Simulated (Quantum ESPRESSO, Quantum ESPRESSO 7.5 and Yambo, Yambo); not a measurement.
# A GW chain in Yambo: CaF2 (Fluorite)

Aim: the G0W0 gap of CaF2 (Fluorite) on PBE, step by step.

Program: Quantum ESPRESSO 7.5 and Yambo 5.3.0. Level of theory: PBE and many-body steps on it, plane waves. Results are calculated unless marked as measured.

Most raw output is cut from this account.

## (1) Starting point

It takes space group Fm-3m (No. 225, cubic). Conventional cell: a = 5.462 Å, b = 5.462 Å, c = 5.462 Å, α = 90.00°, β = 90.00°, γ = 90.00°. Nearest to Ca lie 8 F at 2.37 Å. Nearest to F lie 4 Ca at 2.37 Å. Farther neighbours and most contacts between anions are not listed.

Coordinates:

```cif
data_structure
_symmetry_space_group_name_H-M 'P 1'
_symmetry_Int_Tables_number 1
_cell_length_a 3.8622
_cell_length_b 3.8622
_cell_length_c 3.8622
_cell_angle_alpha 60.000
_cell_angle_beta 60.000
_cell_angle_gamma 60.000
_cell_volume 40.74
loop_
_atom_site_label
_atom_site_type_symbol
_atom_site_fract_x
_atom_site_fract_y
_atom_site_fract_z
_atom_site_occupancy
Ca1 Ca 0.00000 0.00000 0.00000 1
F2 F 0.25000 0.25000 0.25000 1
F3 F 0.75000 0.75000 0.75000 1
```

The cell and positions come from the Crystallography Open Database and are kept as given unless a step says otherwise.

## (2) Ground state

This step: Quantum ESPRESSO 7.5; DFT, PBE, plane waves, norm-conserving pseudopotentials.

The ground-state density comes first.

pw.in

```
&control
  calculation = 'scf'
  prefix = 'x'
  outdir = 'o'
  pseudo_dir = 'pseudo'
/
&system
  ibrav = 0
  nat = 3
  ntyp = 2
  ecutwfc = 72.0
  nbnd = 17
  force_symmorphic = .true.
/
&electrons
  conv_thr = 1e-10
  electron_maxstep = 80
  mixing_beta = 0.5
/
ATOMIC_SPECIES
  Ca 40.078 Ca.upf
  F 18.998 F.upf
CELL_PARAMETERS angstrom
  0.0000000000 2.7310000000 2.7310000000
  2.7310000000 0.0000000000 2.7310000000
  2.7310000000 2.7310000000 -0.0000000000
ATOMIC_POSITIONS crystal
  Ca 0.0000000000 0.0000000000 0.0000000000
  F 0.2500000000 0.2500000000 0.2500000000
  F 0.7500000000 0.7500000000 0.7500000000
K_POINTS automatic
  6 6 6 0 0 0
```

Command:

```bash
$ OMP_NUM_THREADS=1 mpirun -n 8 pw.x -nk 8 -in pw.in > pw.out
```

Wall time 2.6 s (8 MPI ranks of Arm Neoverse V2, shared host); peak memory 0.46 GiB; 20 s of CPU time.

This step gave:

```yaml
total_energy: -2402.3505 eV
gap: 7.332 eV
k_of_the_valence_top: 0, -0.5, -0.5
k_of_the_conduction_bottom: 0, 0, 0
least_direct_gap: 7.585 eV
```

The gap is indirect, with the least direct gap 0.25 eV higher.

## (3) Bands along the symmetry lines

The cheap functional maps the bands first; the places of the edges decide which points the dearer methods must see.

pw.in

```
&control
  calculation = 'bands'
  prefix = 'x'
  outdir = 'o'
  pseudo_dir = 'pseudo'
/
&system
  ibrav = 0
  nat = 3
  ntyp = 2
  ecutwfc = 72.0
  nbnd = 18
  force_symmorphic = .true.
/
&electrons
  conv_thr = 1e-9
  electron_maxstep = 80
  diago_full_acc = .true.
  diago_thr_init = 5e-6
/
ATOMIC_SPECIES
  Ca 40.078 Ca.upf
  F 18.998 F.upf
CELL_PARAMETERS angstrom
  0.0000000000 2.7310000000 2.7310000000
  2.7310000000 0.0000000000 2.7310000000
  2.7310000000 2.7310000000 -0.0000000000
ATOMIC_POSITIONS crystal
  Ca 0.0000000000 0.0000000000 0.0000000000
  F 0.2500000000 0.2500000000 0.2500000000
  F 0.7500000000 0.7500000000 0.7500000000
K_POINTS crystal
  50
  0.00000000 0.00000000 0.00000000 1
  0.06250000 0.00000000 0.06250000 1
  0.12500000 0.00000000 0.12500000 1
  0.18750000 0.00000000 0.18750000 1
  0.25000000 0.00000000 0.25000000 1
  0.31250000 0.00000000 0.31250000 1
  0.37500000 0.00000000 0.37500000 1
  0.43750000 0.00000000 0.43750000 1
  0.50000000 0.00000000 0.50000000 1
  0.51562500 0.03125000 0.51562500 1
  0.53125000 0.06250000 0.53125000 1
  0.54687500 0.09375000 0.54687500 1
  0.56250000 0.12500000 0.56250000 1
  0.57812500 0.15625000 0.57812500 1
  0.59375000 0.18750000 0.59375000 1
  0.60937500 0.21875000 0.60937500 1
  0.62500000 0.25000000 0.62500000 1
  0.37500000 0.37500000 0.75000000 1
  0.32812500 0.32812500 0.65625000 1
  0.28125000 0.28125000 0.56250000 1
  0.23437500 0.23437500 0.46875000 1
  0.18750000 0.18750000 0.37500000 1
  0.14062500 0.14062500 0.28125000 1
  0.09375000 0.09375000 0.18750000 1
  0.04687500 0.04687500 0.09375000 1
  0.00000000 0.00000000 0.00000000 1
  0.06250000 0.06250000 0.06250000 1
  0.12500000 0.12500000 0.12500000 1
  0.18750000 0.18750000 0.18750000 1
  0.25000000 0.25000000 0.25000000 1
  0.31250000 0.31250000 0.31250000 1
  0.37500000 0.37500000 0.37500000 1
  0.43750000 0.43750000 0.43750000 1
  0.50000000 0.50000000 0.50000000 1
  0.50000000 0.46875000 0.53125000 1
  0.50000000 0.43750000 0.56250000 1
  0.50000000 0.40625000 0.59375000 1
  0.50000000 0.37500000 0.62500000 1
  0.50000000 0.34375000 0.65625000 1
  0.50000000 0.31250000 0.68750000 1
  0.50000000 0.28125000 0.71875000 1
  0.50000000 0.25000000 0.75000000 1
  0.50000000 0.21875000 0.71875000 1
  0.50000000 0.18750000 0.68750000 1
  0.50000000 0.15625000 0.65625000 1
  0.50000000 0.12500000 0.62500000 1
  0.50000000 0.09375000 0.59375000 1
  0.50000000 0.06250000 0.56250000 1
  0.50000000 0.03125000 0.53125000 1
  0.50000000 0.00000000 0.50000000 1
```

It took 2.8 s on 8 MPI ranks; peak memory 0.42 GiB; 21 s of CPU time.

Numbers from this step:

```
gap                        : 7.332 eV
k of the valence top       : 0.5, 0, 0.5
k of the conduction bottom : 0, 0, 0
least direct gap           : 7.585 eV
```

The gap is 7.332 eV, as in the run before at this level.

The electronic bands at the labelled points (eV, zero at the top of the highest filled band):

```tsv
point	band 9	band 10	band 11	band 12	band 13	band 14	band 15	band 16
Γ	-2.09	-0.25	-0.25	-0.25	7.33	9.19	9.19	11.23
halfway	-1.60	-1.13	-0.25	-0.25	8.63	9.51	9.61	10.51
X	-1.64	-0.36	-0.36	0.00	8.14	9.54	10.10	10.88
halfway	-1.60	-0.43	-0.38	-0.02	8.22	9.59	10.02	10.67
U	-1.49	-0.64	-0.44	-0.10	8.40	9.73	9.83	10.36
jump to K	-1.49	-0.64	-0.44	-0.10	8.40	9.73	9.83	10.36
halfway	-1.33	-1.17	-0.80	-0.22	8.82	9.29	9.58	10.57
Γ	-2.09	-0.25	-0.25	-0.25	7.33	9.19	9.19	11.23
halfway	-1.67	-0.81	-0.50	-0.50	8.63	9.30	9.30	10.85
L	-1.28	-1.23	-0.83	-0.83	9.40	9.40	9.77	10.77
halfway	-1.26	-0.96	-0.49	-0.42	8.75	9.58	9.88	10.33
W	-1.03	-1.03	-0.27	-0.09	8.47	9.76	9.95	9.95
halfway	-1.47	-0.56	-0.32	-0.04	8.29	9.64	9.95	10.48
X	-1.64	-0.36	-0.36	0.00	8.14	9.54	10.10	10.88
```

## (4) Empty states on the mesh, 4×4×4 mesh, 72 bands

The sums over transitions need many empty states on a uniform mesh; this step solves for them.

pw.in

```
&control
  calculation = 'nscf'
  prefix = 'x'
  outdir = 'o'
  pseudo_dir = 'pseudo'
/
&system
  ibrav = 0
  nat = 3
  ntyp = 2
  ecutwfc = 72.0
  nbnd = 72
  force_symmorphic = .true.
/
&electrons
  conv_thr = 1e-9
  electron_maxstep = 80
  diago_full_acc = .true.
  diago_thr_init = 5e-6
/
ATOMIC_SPECIES
  Ca 40.078 Ca.upf
  F 18.998 F.upf
CELL_PARAMETERS angstrom
  0.0000000000 2.7310000000 2.7310000000
  2.7310000000 0.0000000000 2.7310000000
  2.7310000000 2.7310000000 -0.0000000000
ATOMIC_POSITIONS crystal
  Ca 0.0000000000 0.0000000000 0.0000000000
  F 0.2500000000 0.2500000000 0.2500000000
  F 0.7500000000 0.7500000000 0.7500000000
K_POINTS automatic
  4 4 4 0 0 0
```

Command:

```bash
$ OMP_NUM_THREADS=1 mpirun -n 8 pw.x -nk 4 -in pw.in > pw.out
```

It took 2.4 s on 8 MPI ranks; peak memory 0.41 GiB.

Numbers from this step:

| Quantity | Value |
| --- | --- |
| gap | 7.332 eV |
| k of the valence top | 0, -0.5, -0.5 |
| k of the conduction bottom | 0, 0, 0 |
| least direct gap | 7.585 eV |
| k points computed | 8 |
| lowest point of the top converged band, above the valence top | 69.7871 eV |

On this mesh the gap is 7.332 eV.

## (5) Conversion and set-up

This step: Yambo 5.3.0; conversion and set-up on PBE, plane waves, norm-conserving pseudopotentials.

The states are converted to the many-body program's format and the q mesh is built.

Command:

```bash
$ (cd o/x.save; p2y > p2y.log; mv SAVE ../..); yambo > setup.log
```

## (6) Screening and self-energy, 4×4×4 mesh, 72 bands, screening to 129.3 eV

G0W0 replaces the xc potential by the self-energy, built once from these orbitals. Only a window of levels is corrected, while the sums run over the empty bands that the input names.

This step: G0W0 on PBE, plane waves, norm-conserving pseudopotentials.

gw1.in

```
HF_and_locXC
gw0
dyson
ppa
em1d
rim_cut
RandQpts= 1000000
RandGvec= 1 RL
EXXRLvcs= 72 Ry
VXCRLvcs= 288 Ry
Chimod= "HARTREE"
% BndsRnXp
 1 | 72 |
%
NGsBlkXp= 9.5 Ry
% LongDrXp
 1 | 1 | 1 |
%
% GbndRnge
 1 | 72 |
%
DysSolver= "n"
ExtendOut
PPAPntXp= 27.21138 eV
% QPkrange
 7 | 7 | 11 | 14 |
 1 | 1 | 11 | 14 |
%
```

Command:

```bash
$ OMP_NUM_THREADS=1 mpirun -n 8 yambo -F gw1.in -J gw1 -C gw1 > gw1.log
```

Numbers from this step:

| Property | Result |
| --- | --- |
| G0W0 gap on the points computed | 10.23 eV |
| starting gap on the mesh | 7.332 eV |
| k of the valence top | 0, -0.5, -0.5 |
| k of the conduction bottom | 0, 0, 0 |
| least direct G0W0 gap on the computed points | 10.55 eV |
| Z at the valence top | 0.8170 |
| Z at the conduction bottom | 0.8913 |

The gap on the mesh goes from 7.33 eV to 10.23 eV, a correction of +2.89 eV.

Limits: finite bands, cutoff and mesh; coarse k mesh. v1 is the top filled band, c1 the lowest empty one. Levels before and after the correction, in eV, zero at the valence-band top of each column:

```tsv
	conduction bottom	valence top
Kohn-Sham	7.33	0.00
G0W0	10.23	0.00
```

```tsv
	level	energy (eV)
Kohn-Sham	Γ v2-v1	-0.253
Kohn-Sham	Γ c1	7.332
Kohn-Sham	Γ c2	9.190
Kohn-Sham	(0 -0.5 -0.5) v2	-0.358
Kohn-Sham	(0 -0.5 -0.5) v1	0.000
Kohn-Sham	(0 -0.5 -0.5) c1	8.145
Kohn-Sham	(0 -0.5 -0.5) c2	9.541
G0W0	Γ v2-v1	-0.326
G0W0	Γ c1	10.225
G0W0	Γ c2	14.454
G0W0	(0 -0.5 -0.5) v2	-0.415
G0W0	(0 -0.5 -0.5) v1	0.000
G0W0	(0 -0.5 -0.5) c1	12.545
G0W0	(0 -0.5 -0.5) c2	14.863
```

## (7) Where the time went

Times are wall times on the hardware named with each run, good to a factor of about two.

```tsv
step	time	memory (GiB)
ground state	2.6 s	0.46
bands along the symmetry lines	2.8 s	0.42
empty states on the mesh	2.4 s	0.41
```

## (8) Results

* PBE gap: 7.33 eV, indirect
* G0W0 gap on the mesh: 10.23 eV
* GW settings: 4×4×4 mesh, 72 bands, screening to 129.3 eV, Godby-Needs plasmon pole
* known limits: not at the basis limit; coarse k mesh

What this shows: G0W0 moves the gap on the mesh from 7.33 eV to 10.23 eV (+2.89 eV), with Z of 0.82 and 0.89 at the edges. Only 2 of the mesh's irreducible points were corrected, so a valley elsewhere could overtake. The dearest step here is «screening and self-energy». Bands and cutoff are finite, so the gap is not at the basis limit. The miss can reach some tenths of an eV and take either sign; the mesh is an error of its own. In the G0W0 run levels were corrected at 2 k points alone, so a gap called «on the mesh» is the least over those, and an edge elsewhere would be missed. The 4×4×4 mesh is coarse for this cell, which bears on the long-range parts of exchange and screening.

[Paths, hosts, dates, memory and timing lines, banners, echoed tables and standing remarks are left out of the program output.]

[Logs are printed without paths, hosts, clocks, repeated set-up lines and the standing remarks that a program may print on its own settings, such as how far it seeks lower states.]

[Runs of the session that timed out or met a known fault of the program may be left out.]

[Hosts, paths, dates, database ids (printed as entryN), source tags and the programs' standing remarks are cut or masked in the printed files.]
